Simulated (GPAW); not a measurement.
# Quasiparticle gap of TePb (Fm-3m) in GPAW, part 2 of 2

Aim: the G0W0 gap of TePb (Fm-3m) on PBE, step by step.

GPAW 26.7.0; PBE and many-body steps on it, plane waves. Known limits of the many-body steps: not at the basis limit; model gap, bands may invert with spin-orbit coupling; no spin-orbit coupling; coarse k mesh.

So far. Step 3 (Bands along the symmetry lines): The gap is 0.693 eV, as in the run before at this level. Step 4 (Empty states on the mesh, 4×4×4 mesh, 291 bands): On this mesh the gap is 0.693 eV.

## (5) Screening and self-energy, 4×4×4 mesh, 281 bands, screening to 150 eV

G0W0 replaces the xc potential by the self-energy, built once from these orbitals. Only a window of levels is corrected, while the sums run over the empty bands that the input names.

This step: G0W0 on PBE, plane waves, PAW.

run.py

```python
import json
import numpy as np
from gpaw.mpi import world
from gpaw.response.g0w0 import G0W0

gw = G0W0('full.gpw',
    filename='gw',
    kpts=[0, 7],
    bands=(8, 12),
    ecut=150,
    nbands=281,
    integrate_gamma='WS',
    ppa=True)
gw.calculate()
res = {mode: {k: v for k, v in r.items() if k != 'sigma_eskwn'}
       for mode, r in gw.all_results.items()}

if world.rank == 0:
    with open('result.json', 'w') as f:
        json.dump(res, f, default=lambda x: x.tolist())
```

Launch:

```bash
$ mpirun -n 4 gpaw python run.py
```

Numbers of over 12 decimals in the logs are rounded to 6 here.

Output:

```text
Using integrator: PointIntegrator
FrequencyGridDescriptor(from 0.000+0.000j to 0.000+27.211j eV, 2 points)
Nonperiodic BCs:  [False False False]
Using integrator: PointIntegrator
FrequencyGridDescriptor(from 0.000+0.000j to 0.000+27.211j eV, 2 points)
Nonperiodic BCs:  [False False False]
  ___  _ _ _
 |   || | | |
 | | || | | |
 |__ ||_____|
 |___|

BZ k-points: Symmetries present (total): 48

  [... matrices ...]
64 k-points: 4 x 4 x 4 Monkhorst-Pack grid + [1/8,1/8,1/8]
8 k-points in the irreducible part of the Brillouin zone
       k-points in crystal coordinates                weights
   0:     0.00000000    0.00000000    0.00000000          1/64
   1:     0.25000000    0.25000000    0.00000000          6/64
   2:     0.25000000    0.25000000    0.25000000          8/64
   3:     0.50000000    0.25000000   -0.25000000          6/64
   4:     0.50000000    0.25000000    0.25000000         12/64
   5:     0.50000000    0.50000000    0.00000000          3/64
   6:     0.50000000    0.50000000    0.25000000         24/64
   7:     0.50000000    0.50000000    0.50000000          4/64

Distributing spins, k-points and bands (1 x 2 x 4) over 4 processes
Number of blocks: 1

Quasi particle states:
k-points (IBZ indices): [0, 7]
Band range: (8, 12)
  [... matrices ...]
Computational parameters:
Plane wave cut-off: 150 eV
Number of bands: 281
Coulomb cutoff: None
Broadening: 0.1 eV

fxc modes: GW
Kernel: RPA
Using Godby-Needs plasmon-pole approximation:
  Fitting energy: i*E0, E0 = 1.000 Hartree
Summing all q:

Calculating screened Coulomb potential
No Coulomb truncation
FrequencyGridDescriptor(from 0.000+0.000j to 0.000+27.211j eV, 2 points)
Removing empty qpoint cache files...

Calculating chi0 body with:
    Ground state adapter containing:
    Number of spins: 1
    Number of kpoints: 64
    Number of irreducible kpoints: 8
    Number of completely occupied states: 10
    Number of partially occupied states: 10
    Occupied states memory: 2.109375 M / cpu

    Linear response parametrization:
    q_c: [0.0, 0.0, 0.0]
    Number of frequency points: 2
    Planewave cutoff: 150.0
    Number of bands: 281
    Number of planewaves: 283
    Broadening (eta): 1e-06
    comm.size: 4
    kncomm.size: 4
    blockcomm.size: 1

    Memory estimate of potentially large arrays:
        chi0_wGG: 2.444122 M / cpu
Integrating chi0 body.

Symmetries of q_c:
    Direct symmetries (Uq -> q): 48
    Indirect symmetries (TUq -> q): 0
In total 48 allowed symmetries.

  [... matrices ...]
8 groups of equivalent kpoints. 87.5% reduction.

Integral kind: response function
Integrating chi0 head and wings.

Symmetries of q_c:
    Direct symmetries (Uq -> q): 48
    Indirect symmetries (TUq -> q): 0
In total 48 allowed symmetries.

  [... matrices ...]
8 groups of equivalent kpoints. 87.5% reduction.

Integral kind: response function wings

Calculating chi0 body with:
    Ground state adapter containing:
    Number of spins: 1
    Number of kpoints: 64
    Number of irreducible kpoints: 8
    Number of completely occupied states: 10
    Number of partially occupied states: 10
    Occupied states memory: 2.109375 M / cpu

    Linear response parametrization:
[... the further q-points ...]

Results:
f:      Occupation numbers
eps:     KS-eigenvalues [eV]
vxc:     KS vxc [eV]
exx:     Exact exchange [eV]
sigma:   Self-energies [eV]
dsigma:  Self-energy derivatives
Z:       Renormalization factors
qp:      QP-energies [eV]

k-point 0 (0): (0.000, 0.000, 0.000)                GW
band       f     eps     vxc     exx   sigma  dsigma       Z      qp
                                                                   GW
   8   1.000   4.304 -13.261 -15.247   1.378  -0.293   0.774   3.835
   9   1.000   4.304 -13.261 -15.247   1.378  -0.293   0.774   3.835
  10   0.000   9.720 -12.873  -8.253  -4.590  -0.296   0.771   9.744
  11   0.000   9.720 -12.873  -8.253  -4.590  -0.296   0.771   9.744

k-point 1 (7): (0.500, 0.500, 0.500)                GW
band       f     eps     vxc     exx   sigma  dsigma       Z      qp
                                                                   GW
   8   1.000   4.768 -13.770 -15.516   1.146  -0.285   0.778   4.301
   9   1.000   5.697 -14.481 -15.155   0.285  -0.268   0.788   5.390
  10   0.000   6.389 -11.263  -8.147  -3.311  -0.254   0.797   6.234
  11   0.000   6.914 -11.613  -8.514  -3.308  -0.260   0.794   6.748
```

The job ended after 2 min (4 MPI ranks of Arm Neoverse V1, shared host; peak memory 1.4 GiB).

This step gave:

```yaml
g0w0_gap_on_the_points_computed: 0.8439 eV
least_direct_g0w0_gap_on_the_computed_points: 0.8439 eV
z_at_the_valence_top: 0.7884
z_at_the_conduction_bottom: 0.7972
starting_gap_on_the_mesh: 0.6927 eV
k_of_the_valence_top: 0.5, 0.5, 0.5
k_of_the_conduction_bottom: 0.5, 0.5, 0.5
```

The gap on the mesh goes from 0.69 eV to 0.84 eV, a correction of +0.15 eV.

Limits: finite bands, cutoff and mesh; model gap, bands may invert with spin-orbit coupling; no spin-orbit coupling; coarse k mesh. v1 is the top filled band, c1 the lowest empty one. Levels before and after the correction, in eV, zero at the valence-band top of each column:

```
           conduction bottom  valence top
Kohn-Sham               0.69         0.00
     G0W0               0.84         0.00
```

```
                      level  energy (eV)
Kohn-Sham  (0.5 0.5 0.5) v2       -0.928
Kohn-Sham  (0.5 0.5 0.5) v1        0.000
Kohn-Sham  (0.5 0.5 0.5) c1        0.693
Kohn-Sham  (0.5 0.5 0.5) c2        1.217
     G0W0  (0.5 0.5 0.5) v2       -1.089
     G0W0  (0.5 0.5 0.5) v1        0.000
     G0W0  (0.5 0.5 0.5) c1        0.844
     G0W0  (0.5 0.5 0.5) c2        1.359
```

## (6) Where the time went

Times are wall times on 4 MPI ranks of Arm Neoverse V1, shared host, good to a factor of about two.

```
                          step   time  share  memory (GiB)
                  ground state  5.8 s    4 %          0.63
bands along the symmetry lines   11 s    7 %          0.69
      empty states on the mesh   12 s    8 %           1.3
     screening and self-energy  2 min   81 %           1.4
```

## (7) Summary of results

```json
{"PBE gap": "0.69 eV, direct", "G0W0 gap on the mesh": "0.84 eV", "GW settings": "4×4×4 mesh, 281 bands, screening to 150 eV, Godby-Needs plasmon pole", "known limits": "not at the basis limit; model gap, bands may invert with spin-orbit coupling; no spin-orbit coupling; coarse k mesh"}
```

In words: G0W0 moves the gap on the mesh from 0.69 eV to 0.84 eV (+0.15 eV), with Z of 0.79 and 0.80 at the edges. Only 2 of the mesh's irreducible points were corrected, so a valley elsewhere could overtake. The dearest step here is «screening and self-energy». Against experiment, by G0W0@PBE: the gap of 0.84 eV lies +0.65 eV from the measured 0.19 eV (electronic, 4 K, quoted 2008); the gap of 0.84 eV lies +0.47 eV from the measured 0.37 eV (transport, 2015); the direct gap of 0.84 eV lies +0.52 eV from the measured 0.32 eV (direct, 300 K, quoted 2017). An exciton line or allowed optical edge lies below the quasiparticle gap by the binding energy; a forbidden edge can push the onset above it. The calculation has static nuclei and no excitons; a measured gap holds zero-point and thermal motion, which in such lone-pair compounds can raise it as well as lower it. With atoms this heavy the missing spin-orbit coupling can matter too. Bands and cutoff are finite, so the gap is not at the basis limit. The miss can reach some tenths of an eV and take either sign; the mesh is an error of its own. These stock PAW sets were not made for GW; the filled d or f shell of Te lies in the frozen core, which bears on start and correction. In the G0W0 run levels were corrected at 2 k points alone, so a gap called «on the mesh» is the least over those, and an edge elsewhere would be missed. The 4×4×4 mesh is coarse for this cell, which bears on the long-range parts of exchange and screening. Where an edge is built on 6p states of lead, bismuth or thallium, scalar-relativistic gaps usually stand too wide, by a few tenths to over one eV. With atoms this heavy and so narrow a gap, spin-orbit coupling can invert the bands. These scalar-relativistic gaps are then model values, not to be set against experiment, and a spin-orbit change taken from DFT can't simply be added.

[Paths, hosts, dates, memory and timing lines, banners, echoed tables and standing remarks are left out of the program output.]

[Logs are printed without paths, hosts, clocks, repeated set-up lines and the standing remarks that a program may print on its own settings, such as how far it seeks lower states.]

[Runs of the session that timed out or met a known fault of the program may be left out.]

[Hosts, paths, dates, database ids (printed as entryN), source tags and the programs' standing remarks are cut or masked in the printed files.]
